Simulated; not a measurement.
**SiO2 (P3_121): Ta_Si, q = 0**

One charge state (0) of a substitutional impurity in SiO2 (P3_121), run in a cell of 72 host atoms with 1 Si taken out and 1 Ta put in.

Calculated with an electronic-structure code; plane-wave PAW DFT, r2SCAN; relaxation and single points of a defect supercell.

**1. Set-up**

The cell holds 72 atoms: 23 Si, 48 O and 1 Ta. Its edges and angles: a = 9.842 Å, b = 9.842 Å, c = 10.833 Å, α = 90.0°, β = 90.0°, γ = 120.0°. It derives from SiO2 (space group P3_121). Nearest the centre at fractional (0.266, 0.266, 0.500): Ta10 at 0.00 Å, O9 at 1.61 Å, O14 at 1.61 Å, O16 at 1.62 Å, O4 at 1.62 Å, Si30 at 3.06 Å, Si38 at 3.06 Å, Si12 at 3.06 Å.

As a file:

```xyz
72
Lattice="9.8422 0.0000 0.0000 -4.9211 8.5236 0.0000 0.0000 0.0000 10.8331" Properties=species:S:1:pos:R:3 pbc="T T T"
Si    1.3066    2.2631    0.0000
Si   -1.1539    1.9987    3.6110
Si    2.3079    0.0000    1.8055
O     0.3072    1.7610    4.2497
O     0.7818    3.6474    0.6387
O    -1.0891    3.1152    2.4442
O     1.3715    1.1466    1.1668
O     3.2424    0.6144    2.9723
O     2.7678    2.5008    4.7778
Ta    1.3066    2.2631    5.4165
Si   -1.1539    1.9987    9.0276
Si    2.3079    0.0000    7.2220
O     0.3072    1.7610    9.6663
O     0.7818    3.6474    6.0552
O    -1.0891    3.1152    7.8608
O     1.3715    1.1466    6.5833
O     3.2424    0.6144    8.3889
O     2.7678    2.5008   10.1944
Si   -1.1539    6.5249    0.0000
Si   -3.6145    6.2605    3.6110
Si   -0.1527    4.2618    1.8055
O    -2.1533    6.0228    4.2497
O    -1.6787    7.9092    0.6387
O    -3.5496    7.3770    2.4442
O    -1.0891    5.4084    1.1668
O     0.7818    4.8762    2.9723
O     0.3072    6.7626    4.7778
Si   -1.1539    6.5249    5.4165
Si   -3.6145    6.2605    9.0276
Si   -0.1527    4.2618    7.2220
O    -2.1533    6.0228    9.6663
O    -1.6787    7.9092    6.0552
O    -3.5496    7.3770    7.8608
O    -1.0891    5.4084    6.5833
O     0.7818    4.8762    8.3889
O     0.3072    6.7626   10.1944
Si    6.2277    2.2631    0.0000
Si    3.7672    1.9987    3.6110
Si    7.2290    0.0000    1.8055
O     5.2283    1.7610    4.2497
O     5.7029    3.6474    0.6387
O     3.8320    3.1152    2.4442
O     6.2926    1.1466    1.1668
O     8.1635    0.6144    2.9723
O     7.6889    2.5008    4.7778
Si    6.2277    2.2631    5.4165
Si    3.7672    1.9987    9.0276
Si    7.2290    0.0000    7.2220
O     5.2283    1.7610    9.6663
O     5.7029    3.6474    6.0552
O     3.8320    3.1152    7.8608
O     6.2926    1.1466    6.5833
O     8.1635    0.6144    8.3889
O     7.6889    2.5008   10.1944
Si    3.7672    6.5249    0.0000
Si    1.3066    6.2605    3.6110
Si    4.7684    4.2618    1.8055
O     2.7678    6.0228    4.2497
O     3.2424    7.9092    0.6387
O     1.3715    7.3770    2.4442
O     3.8320    5.4084    1.1668
O     5.7029    4.8762    2.9723
O     5.2283    6.7626    4.7778
Si    3.7672    6.5249    5.4165
Si    1.3066    6.2605    9.0276
Si    4.7684    4.2618    7.2220
O     2.7678    6.0228    9.6663
O     3.2424    7.9092    6.0552
O     1.3715    7.3770    7.8608
O     3.8320    5.4084    6.5833
O     5.7029    4.8762    8.3889
O     5.2283    6.7626   10.1944
```

Known beforehand: the electronic dielectric constant, (2.49, 2.49, 2.52), and the static one, (4.64, 4.64, 4.86), computed on the host (DFPT, PBEsol, on the r2SCAN cell), and a cell off the functional's own equilibrium shifts the ionic part.

The cell's shortest repeat is 9.8 Å.

Spin is on, and the cell's moment is fixed at 1 μB.

**2. Geometry, r2SCAN**

Random displacements of about 0.05 Å break the site symmetry at the start, so that the relaxation can reach a distorted minimum if there is one. Forces are taken at one point at (¼, ¼, ¼). The electron count is odd, so at least one spin is unpaired; this run locks the moment at 1 μB.

q0_M1.relax/input.yaml

```yaml
crystal:
  lattice:
    - [4.92110207, 0.0, 0.0]
    - [-2.46055103, 4.2617994, 0.0]
    - [0.0, 0.0, 5.41653476]
  atoms:
    - { symbol: Si, position: [0.53102872, 0.53102872, 0.0] }
    - { symbol: Si, position: [0.0, 0.46897128, 0.66666667] }
    - { symbol: Si, position: [0.46897128, 0.0, 0.33333333] }
    - { symbol: O, position: [0.26903805, 0.413213, 0.78458424] }
    - { symbol: O, position: [0.586787, 0.85582505, 0.11791757] }
    - { symbol: O, position: [0.14417495, 0.73096195, 0.4512509] }
    - { symbol: O, position: [0.413213, 0.26903805, 0.21541576] }
    - { symbol: O, position: [0.73096195, 0.14417495, 0.5487491] }
    - { symbol: O, position: [0.85582505, 0.586787, 0.88208243] }
  supercell: [2, 2, 2]
  defects: [{ substitution: { at: 9, symbol: Ta } }]
basis:
  ecutwfc: 500
  xc_grid: 2
hamiltonian:
  xc: r2scan
  pseudopotentials: { kind: paw, paw: { folder: soft_1 } }
kpoints:
  mp_grid: { grid: [1, 1, 1], shift: [0.25, 0.25, 0.25] }
magnetization:
  spin_polarized: true
  initial_magnetization: 1
  spin_locking: { lock_magnetization: hard }
scf:
  occupations: { method: fixed }
  max_iter: 100
output:
  forces: true
  charged_corrections: { epsilon: [2.49, 2.49, 2.52], static_epsilon: [4.64, 4.64, 4.86] }
relax:
  f_tol: 0.02
  max_steps: 80
  random_displacement: { amplitude: 0.05, seed: 5319 }
checkpoint:
  write: "../q0_M1.relax.run"
  compress: false
  write_wavefunctions: true
  write_every: 100000
```

Launch:

```console
dft run input.yaml --threads 4 --pin off --max-ram 15073MiB --backend cpu --events-out ev --progress --plain --runs-dir out
```

Numbers of over 12 decimals in the logs are rounded to 6 here.

Output:

```text
[... repeated set-up lines and file paths are left out, and long positions are rounded to six places ...]
Warning: This run holds its total moment fixed (magnetization.spin_locking.lock_magnetization: hard) and mixes its density by anderson or broyden (scf.mixing.algorithm, typed or taken by auto). [...]
Engine: dft, aarch64-unknown-linux-gnu
Pseudopotentials: kind: paw
Pseudopotential: Si, paw, valence charge 4, recommended cutoff 500 eV (meta_gga), soft_1/Si.paw
Pseudopotential: O, paw, valence charge 6, recommended cutoff 500 eV (meta_gga), soft_1/O.paw
Pseudopotential: Ta, paw, valence charge 13, recommended cutoff 500 eV (meta_gga), soft_1/Ta.paw
Functional definition: r2SCAN
  parameter k0 = 0.174
  parameter k1 = 0.065
  parameter a1 = 4.9479
  exchange = r2scan_x(k0 = k0, k1 = k1, a1 = a1)
  correlation = r2scan_c
Crystal: 72 atoms, lattice volume = 908.797 Å³
Basis set: ecut = 500 eV, 23025 PW (Γ), exchange–correlation on 144×144×160 points (8 copies of the dense FFT grid, shifted against one another)
Bands: 269, of which v1, the nominal top of the filled ones, is band 197 counted from 1 (196 counted from 0)
Symmetry: 1 space group operations
k-points: 1
Non-local potential: Si, projectors of the file, l = 0: 2, l = 1: 2, l = 2: 1
Non-local potential: O, projectors of the file, l = 0: 2, l = 1: 2, l = 2: 1
Non-local potential: Ta, projectors of the file, l = 0: 3, l = 1: 2, l = 2: 2, l = 3: 1
PAW form: soft (Blöchl's): semilocal exchange-correlation on the pseudo side does not see the compensation charge
PAW frozen core: Si, regenerated for the run's functional (the file was generated under x = pbe(κ = 0.804, μ = 0.219515), c = pbe(β = 0.066725))
PAW frozen core: O, regenerated for the run's functional (the file was generated under x = pbe(κ = 0.804, μ = 0.219515), c = pbe(β = 0.066725))
PAW frozen core: Ta, regenerated for the run's functional (the file was generated under x = pbe(κ = 0.804, μ = 0.219515), c = pbe(β = 0.066725))
PAW one-centre angular grid: Si, 302 points (default); XC on 160 Gauss nodes
PAW one-centre angular grid: O, 302 points (default); XC on 160 Gauss nodes
PAW one-centre angular grid: Ta, 590 points (default); XC on 160 Gauss nodes
Initial density: superposition of atomic densities (chi_scale 0.1, normalization cell, long waves kept (reshape's long-wave potential 0.45 eV rms))
Starting moments: Σ|m| = 1 μB on 72 of 72 sites
Initial wavefunctions: pseudopotential atomic-orbital guess
Functional: x = r2scan, c = r2scan; τ floored in thin density (d = 2e-4 eV/Å³)
SCF iter   1: F=—  HF=-52049.127205 eV  |F-HF|=—  |Δ(HF+E_count)|=         —  Δρ=6.65e-2 (↑6.65e-2 ↓6.57e-2)  dr2=1.56e2  dr2_τ=4.51e0  dr2_m=3.24e-1  M=1.000 μB ∫|m|=1.052 μB  β_m=1.20  ethr=3.10e-3  ⟨swp⟩=5.0  Hψ=1758  notcnv=0  defer=136
preconditioner: auto → Resta (q_TF=auto, 2.373 Å⁻¹)  ε∞=2.9  [insulator: Δε(μ)=0.208 eV  Ē_g=15.011 eV  n_scr=212 (ndim 8)  ℏωp=20.9 eV  f_vac=0.004  ε∞_Penn≈2.9]
spin=Collinear: Resta preconditioning applied to the charge; magnetization (m = ρ↑ − ρ↓) channel mixes plain (no charge-response kernel on spin).
SCF iter   2: F=—  HF=-52018.330754 eV  |F-HF|=—  |Δ(HF+E_count)|=    3.08e1  Δρ=3.43e-2 (↑3.35e-2 ↓3.43e-2)  dr2=4.53e1  dr2_τ=4.22e-1  dr2_m=1.14e-2  M=1.000 μB ∫|m|=1.157 μB  β_m=1.20  ethr=3.10e-3  ⟨swp⟩=3.5  Hψ=980  notcnv=0  defer=140  κ⁻¹=1.0e0(r=1)
SCF iter   3: F=—  HF=-52013.182108 eV  |F-HF|=—  |Δ(HF+E_count)|=    5.15e0  Δρ=1.69e-2 (↑1.69e-2 ↓1.66e-2)  dr2=4.56e0  dr2_τ=1.38e-1  dr2_m=1.43e-1  M=1.000 μB ∫|m|=1.068 μB  β_m=1.20  ethr=3.10e-3  ⟨swp⟩=3.5  Hψ=967  notcnv=0  defer=137  κ⁻¹=7.8e-2(r=2)
SCF iter   4: F=—  HF=-52014.034138 eV  |F-HF|=—  |Δ(HF+E_count)|=   8.52e-1  Δρ=1.14e-2 (↑1.14e-2 ↓1.13e-2)  dr2=2.15e0  dr2_τ=4.60e-2  dr2_m=5.91e-3  M=1.000 μB ∫|m|=1.072 μB  β_m=1.20  ethr=1.16e-3  ⟨swp⟩=2.5  Hψ=959  notcnv=0  defer=141  κ⁻¹=8.1e-3(r=3)
SCF iter   5: F=—  HF=-52014.265778 eV  |F-HF|=—  |Δ(HF+E_count)|=   2.32e-1  Δρ=4.27e-3 (↑4.04e-3 ↓4.27e-3)  dr2=3.30e-1  dr2_τ=9.67e-3  dr2_m=7.37e-3  M=1.000 μB ∫|m|=1.046 μB  β_m=1.20  ethr=5.48e-4  ⟨swp⟩=4.0  Hψ=840  notcnv=0  defer=141  κ⁻¹=3.4e-3(r=4)
SCF iter   6: F=—  HF=-52014.380976 eV  |F-HF|=—  |Δ(HF+E_count)|=   1.15e-1  Δρ=1.06e-3 (↑1.06e-3 ↓9.79e-4)  dr2=2.80e-2  dr2_τ=8.41e-4  dr2_m=1.10e-3  M=1.000 μB ∫|m|=1.039 μB  β_m=1.20  ethr=8.40e-5  ⟨swp⟩=3.5  Hψ=804  notcnv=0  defer=141  κ⁻¹=4.3e-4(r=5)
SCF iter   7: F=—  HF=-52014.389893 eV  |F-HF|=—  |Δ(HF+E_count)|=   8.92e-3  Δρ=6.95e-4 (↑6.95e-4 ↓6.75e-4)  dr2=1.37e-2  dr2_τ=2.98e-4  dr2_m=7.59e-5  M=1.000 μB ∫|m|=1.045 μB  β_m=1.20  ethr=7.13e-6  ⟨swp⟩=3.5  Hψ=805  notcnv=0  defer=141  κ⁻¹=4.8e-5(r=6)
SCF iter   8: F=—  HF=-52014.395410 eV  |F-HF|=—  |Δ(HF+E_count)|=   5.52e-3  Δρ=2.97e-4 (↑2.94e-4 ↓2.97e-4)  dr2=1.95e-3  dr2_τ=5.36e-5  dr2_m=6.76e-5  M=1.000 μB ∫|m|=1.046 μB  β_m=1.20  ethr=3.49e-6  ⟨swp⟩=3.0  Hψ=803  notcnv=0  defer=141  κ⁻¹=1.4e-5(r=7)
SCF iter   9: F=—  HF=-52014.397681 eV  |F-HF|=—  |Δ(HF+E_count)|=   2.27e-3  Δρ=1.66e-4 (↑1.66e-4 ↓1.53e-4)  dr2=7.30e-4  dr2_τ=1.43e-5  dr2_m=1.04e-5  M=1.000 μB ∫|m|=1.044 μB  β_m=1.20  ethr=4.96e-7  ⟨swp⟩=2.0  Hψ=939  notcnv=0  defer=141  κ⁻¹=2.8e-6(r=8)
SCF iter  10: F=—  HF=-52014.398034 eV  |F-HF|=—  |Δ(HF+E_count)|=   3.53e-4  Δρ=5.41e-5 (↑5.17e-5 ↓5.41e-5)  dr2=6.59e-5  dr2_τ=1.47e-6  dr2_m=2.59e-6  M=1.000 μB ∫|m|=1.044 μB  β_m=1.20  ethr=1.86e-7  ⟨swp⟩=2.0  Hψ=799  notcnv=0  defer=141  κ⁻¹=2.0e-6(r=8)
SCF iter  11: F=—  HF=-52014.398097 eV  |F-HF|=—  |Δ(HF+E_count)|=   6.29e-5  Δρ=3.33e-5 (↑3.33e-5 ↓3.20e-5)  dr2=2.57e-5  dr2_τ=5.99e-7  dr2_m=3.22e-7  M=1.000 μB ∫|m|=1.044 μB  β_m=1.20  ethr=1.68e-8  ⟨swp⟩=2.5  Hψ=669  notcnv=0  defer=141  κ⁻¹=4.4e-6(r=8)
SCF iter  12: F=—  HF=-52014.398108 eV  |F-HF|=—  |Δ(HF+E_count)|=   1.14e-5  Δρ=1.62e-5 (↑1.62e-5 ↓1.60e-5)  dr2=5.30e-6  dr2_τ=1.55e-7  dr2_m=7.83e-8  M=1.000 μB ∫|m|=1.044 μB  β_m=1.20  ethr=2.54e-9  ⟨swp⟩=3.0  Hψ=1774  notcnv=0  κ⁻¹=2.5e-6(r=8)
SCF iter  13: F=-52014.398112 eV  HF=-52014.398112 eV  |F-HF|=6.23e-7  |Δ(HF+E_count)|=   3.81e-6  Δρ=6.73e-6 (↑6.73e-6 ↓6.69e-6)  dr2=1.04e-6  dr2_τ=2.40e-8  dr2_m=8.02e-9  M=1.000 μB ∫|m|=1.044 μB  ethr=1.35e-9  ⟨swp⟩=3.5  Hψ=1206  notcnv=0
SCF 1 converged in 13 iterations: F = -52014.398112 eV  dr2 = 1.04e-6
  greatest PAW one-centre occupation: 1.000 electrons in one spin orbital (limit 2), on the Ta atom at site 9 (counted from 0), in its partial waves of l = 0
[...]
relax step   7: F+E_penalty+E_count = -52025.48107193 eV  Δ(F+E_penalty+E_count) = -9.984e-2 eV  max|allowed force component| = 1.638e-1 eV/Å  Δτ_max = 0.0973 Å  (12 SCF iters, accepted)
relax step   8: F+E_penalty+E_count = -52025.48951326 eV  Δ(F+E_penalty+E_count) = -8.441e-3 eV  max|allowed force component| = 3.951e-2 eV/Å  Δτ_max = 0.0602 Å  (8 SCF iters, dr2 threshold 2.48e-6 eV, accepted)
relax step   9: F+E_penalty+E_count = -52025.49067612 eV  Δ(F+E_penalty+E_count) = -1.163e-3 eV  max|allowed force component| = 2.584e-2 eV/Å  Δτ_max = 0.0171 Å  (9 SCF iters, accepted)
SCF iter   1: F=—  HF=-52025.488846 eV  |F-HF|=—  |Δ(HF+E_count)|=         —  Δρ=2.67e-4 (↑2.67e-4 ↓2.34e-4)  dr2=1.39e-3  dr2_τ=5.15e-3  dr2_m=3.68e-5  M=1.000 μB ∫|m|=1.053 μB  β_m=1.20  ethr=3.62e-6  ⟨swp⟩=5.0  Hψ=1069  notcnv=0  defer=141
SCF iter   2: F=—  HF=-52025.490366 eV  |F-HF|=—  |Δ(HF+E_count)|=   1.52e-3  Δρ=1.88e-4 (↑1.87e-4 ↓1.88e-4)  dr2=8.77e-4  dr2_τ=9.90e-6  dr2_m=3.59e-7  M=1.000 μB ∫|m|=1.053 μB  β_m=1.20  ethr=3.53e-7  ⟨swp⟩=2.0  Hψ=951  notcnv=0  defer=141  κ⁻¹=1.0e0(r=1)
SCF iter   3: F=—  HF=-52025.490196 eV  |F-HF|=—  |Δ(HF+E_count)|=   1.70e-4  Δρ=9.07e-5 (↑9.07e-5 ↓9.05e-5)  dr2=1.92e-4  dr2_τ=4.00e-6  dr2_m=3.31e-7  M=1.000 μB ∫|m|=1.053 μB  β_m=1.20  ethr=2.23e-7  ⟨swp⟩=2.5  Hψ=804  notcnv=0  defer=129  κ⁻¹=5.1e-2(r=2)
SCF iter   4: F=—  HF=-52025.490212 eV  |F-HF|=—  |Δ(HF+E_count)|=   1.59e-5  Δρ=3.22e-5 (↑3.22e-5 ↓3.13e-5)  dr2=1.59e-5  dr2_τ=3.74e-7  dr2_m=6.53e-8  M=1.000 μB ∫|m|=1.053 μB  β_m=1.20  ethr=4.88e-8  ⟨swp⟩=2.0  Hψ=801  notcnv=0  defer=128  κ⁻¹=1.1e-3(r=3)
SCF iter   5: F=—  HF=-52025.490962 eV  |F-HF|=—  |Δ(HF+E_count)|=   7.50e-4  Δρ=1.73e-5 (↑1.69e-5 ↓1.73e-5)  dr2=4.62e-6  dr2_τ=1.07e-7  dr2_m=9.22e-9  M=1.000 μB ∫|m|=1.053 μB  β_m=1.20  ethr=4.04e-9  ⟨swp⟩=2.0  Hψ=705  notcnv=0  defer=128  κ⁻¹=3.0e-4(r=4)
SCF iter   6: F=—  HF=-52025.490963 eV  |F-HF|=—  |Δ(HF+E_count)|=   1.67e-6  Δρ=5.04e-6 (↑4.48e-6 ↓5.04e-6)  dr2=4.86e-7  dr2_τ=1.07e-8  dr2_m=1.12e-8  M=1.000 μB ∫|m|=1.053 μB  β_m=1.20  ethr=1.18e-9  ⟨swp⟩=2.0  Hψ=706  notcnv=0  defer=128  κ⁻¹=7.5e-5(r=5)
SCF iter   7: F=-52025.490964 eV  HF=-52025.490964 eV  |F-HF|=9.37e-8  |Δ(HF+E_count)|=   3.56e-7  Δρ=1.96e-6 (↑1.94e-6 ↓1.96e-6)  dr2=8.79e-8  dr2_τ=2.27e-9  dr2_m=5.29e-10  M=1.000 μB ∫|m|=1.053 μB  ethr=2.54e-11  ⟨swp⟩=4.0  Hψ=1556  notcnv=0
SCF 10 converged in 7 iterations: F = -52025.490964 eV  dr2 = 8.79e-8
relax step  10: F+E_penalty+E_count = -52025.49096394 eV  Δ(F+E_penalty+E_count) = -2.878e-4 eV  max|allowed force component| = 1.002e-2 eV/Å  Δτ_max = 0.0111 Å  (7 SCF iters, accepted)
NSCF: frozen V_eff on 1 k-points
the band table was solved once a step of the walk had ended and its energy, with any forces and stress, was formed, with the checks that follow a solve (2889 applications of the Hamiltonian). They found nothing against the state; [...]
iter 1 solved again at ethr=2.24e-11 eV; its pass at ethr=3.10e-3 eV (dr2=8.79e-8 eV) is discarded
SCF iter   1: F=—  HF=-52025.490964 eV  |F-HF|=—  |Δ(HF+E_count)|=         —  Δρ=1.96e-6 (↑1.94e-6 ↓1.96e-6)  dr2=8.79e-8  dr2_τ=2.27e-9  dr2_m=5.29e-10  M=1.000 μB ∫|m|=1.053 μB  β_m=1.20  ethr=2.24e-11  ⟨swp⟩=1.0  Hψ=1498  notcnv=0
SCF iter   2: F=-52025.490964 eV  HF=-52025.490964 eV  |F-HF|=5.82e-8  |Δ(HF+E_count)|=   4.40e-8  Δρ=1.45e-6 (↑1.44e-6 ↓1.45e-6)  dr2=5.27e-8  dr2_τ=1.14e-9  dr2_m=2.76e-11  M=1.000 μB ∫|m|=1.053 μB  ethr=2.24e-11  ⟨swp⟩=3.0  Hψ=1138  notcnv=0
SCF 11 converged in 2 iterations: F = -52025.490964 eV  dr2 = 5.27e-8
NSCF: frozen V_eff on 1 k-points
the band table was solved once a step of the walk had ended and its energy, with any forces and stress, was formed, with the checks that follow a solve (1885 applications of the Hamiltonian). They found nothing against the state; [...]
SCF converged after 2 iterations
Stability not checked: this state was not tested for a lower state beside it, because the mixer in use, unlike msr1, does not test its closes by its own steps (another_mixer; see scf.mixing.algorithm and scf.lower_state_search)
Magnetization: 1.0000 μB (197.0000 up, 196.0000 down)
Absolute magnetization: 1.0586 μB (∫|ρ↑−ρ↓|, with the PAW one-centre terms)
Spin contamination: 0.0019 ħ² per cell (⟨S²⟩ above its minimum at these occupations)
Per-site moments (μB) at R_I (Å): [(-1.3306462357589292e-6, 0.665946), (0.00141271, 0.658437), (-6.2186595967010585e-6, 0.664768), [... 69 left out ...]
Free energy (F): -52025.490964 eV
Harris-Foulkes:  -52025.490964 eV  (|F-HF|=5.82e-8)
Internal energy: -52025.490964 eV  (E = F + TS)
E sigma→0 (E₀):  -52025.490964 eV
Fermi energy:    7.220886 (↑ 7.220886, ↓ 2.238593) eV
--- Per-component energies (eV) ---
  E_band       = -2130.231154
  E_kinetic    = 9747.755874
  E_local      = -24441.746934  (includes V_loc(G=0)·N_el)
  E_nonlocal   = 2962.350346
  E_hartree    = 9001.599910
  E_xc         = -4973.819376
  E_vxc        = -6430.243821  (∫ρ·V_xc dr)
  E_paw        = -28217.738656  (= ΣΔE_a)
  E_vpaw       = -2371.007141  (= ΣTr[D̂ρ^β])
  E_aug_tail   = 0.013509  (compensation charges beyond the density's cutoff)
  E_vtau       = 399.448651  (kinetic-family band-sum trace: ∫τ·v_τ [+ j·A + Jᵃ·Aᵃ] dr)
  E_ewald      = -16099.857964
  E_core_change = -4.047673  (= ΣΔE_core)
  E_smearing   = -0.000000  (= −TS)
  E_closure    = -0.000000  (closes the sum)
  Σ components = -52025.490964   (vs F -52025.490964, Δ=0.00e0)
--- Forces (eV/Å), atoms counted from 1 ---
  atom   1  Si    -0.00023755    -0.00026744    -0.00006541
  atom   2  Si     0.00118130    -0.00175501    -0.00045334
  [... 1 atom left out ...]
  atom   4  O     -0.00779081     0.00500489     0.00043777
  [... 4 atoms left out ...]
  atom   9  O      0.01003829    -0.00415175     0.00272433
  atom  10  Ta    -0.00483689    -0.00455093     0.00183464
  [... 1 atom left out ...]
  atom  12  Si    -0.00111657    -0.00008107     0.00075699
  [... 1 atom left out ...]
  atom  14  O     -0.00685348     0.00521646    -0.00475203
  [... 1 atom left out ...]
  atom  16  O      0.00503645    -0.00422533    -0.00003122
  [... 13 atoms left out ...]
  atom  30  Si    -0.00130201     0.00435502     0.00519590
  [... 1 atom left out ...]
  atom  32  O      0.00125683    -0.00065991    -0.00004664
  [... 5 atoms left out ...]
  atom  38  Si     0.00384999    -0.00012640    -0.00551246
  [... 34 atoms left out ...]
  max |Σ_I F_I| component: 1.09e-3 eV/Å
--- Band table (eV) ---
  k-point 0 ↑: bands = ["-64.9193", "-31.1751", "-31.1648", "-30.8766", [... 261 left out ...] "15.0292", "15.0847", "15.1186", "15.2099"]
  k-point 0 ↓: bands = ["-64.5772", "-30.8716", "-30.8307", "-30.0059", [... 261 left out ...] "15.0496", "15.1021", "15.1275", "15.2210"]
--- Relaxed structure (10 steps of the walk, 9 accepted, 0 SCFs on fresh bases) ---
  F+E_penalty+E_count = -52025.49096394 eV   max|allowed force component| = 1.002e-2 eV/Å
  atoms:
    - { symbol: Si, position: [0.268545, 0.269349, -4.1523102628562375e-5] }
    - { symbol: Si, position: [-0.011093, 0.232541, 0.327654] }
    [... 1 atom left out ...]
    - { symbol: O, position: [0.115297, 0.193344, 0.383936] }
    [... 4 atoms left out ...]
    - { symbol: O, position: [0.481151, 0.309226, 0.456084] }
    - { symbol: Ta, position: [0.282216, 0.283064, 0.499884] }
    [... 1 atom left out ...]
    - { symbol: Si, position: [0.231970, -0.010097, 0.672359] }
    [... 1 atom left out ...]
    - { symbol: O, position: [0.308083, 0.481806, 0.543902] }
    [... 1 atom left out ...]
    - { symbol: O, position: [0.192998, 0.116465, 0.616123] }
    [... 13 atoms left out ...]
    - { symbol: Si, position: [0.235250, 0.517870, 0.666090] }
    [... 1 atom left out ...]
    - { symbol: O, position: [0.303939, 0.937796, 0.559419] }
    [... 5 atoms left out ...]
    - { symbol: Si, position: [0.517089, 0.236243, 0.333925] }
    [... 34 atoms left out ...]
```

Elapsed: 7.7 min, on 4 threads of Arm Neoverse V1, shared host; peak memory 3.7 GiB; 30 min of CPU time.

The steps of the relaxation:

```tsv
step	energy less that of the first step (eV)	largest force component (eV/Å)
1	0.0000	20.3208
2	-8.0779	6.7886
3	-10.4597	1.0537
4	-10.8201	1.3948
5	-10.9831	0.4245
6	-10.9751	1.2203
7	-11.0830	0.1638
8	-11.0914	0.0395
9	-11.0926	0.0258
10	-11.0929	0.0100
```

Relaxation step 6 was tried and not accepted.

The atoms that moved most (Å, from the sites as typed, ahead of the random displacement, the mean shift of all atoms taken out):

```tsv
atom	dx	dy	dz	length
O9	0.451	0.130	0.163	0.497
O14	-0.115	0.454	-0.163	0.496
O34	-0.160	0.133	0.110	0.235
O40	0.195	-0.072	-0.110	0.235
O4	-0.119	-0.118	-0.091	0.190
O16	-0.040	-0.159	0.091	0.188
O44	-0.184	-0.007	0.008	0.184
O33	0.087	-0.161	-0.008	0.183
```

The largest force component ends at 0.0100 eV/Å, within the tolerance of 0.02 eV/Å. The energy fell by 11.09 eV, counted from the randomly displaced start.

Neighbours of Ta10 at the end:

```tsv
atom	distance (Å)
O16	1.899
O4	1.899
O14	1.903
O9	1.903
Si38	3.139
Si30	3.141
Si2	3.260
Si12	3.261
```

(Part 1 of 2 ends here.)

[Logs are printed without paths, hosts, clocks, repeated set-up lines and the standing remarks that a program may print on its own settings, such as how far it seeks lower states.]

[Hosts, paths, dates, database ids (printed as entryN), source tags and the programs' standing remarks are cut or masked in the printed files.]

[A defect's name tells the site on which it was built; relaxed atoms can leave that site.]

[For some hosts the program warned that the k-mesh of the response run may be too coarse for force constants and the static dielectric constant; such warnings are not shown here.]
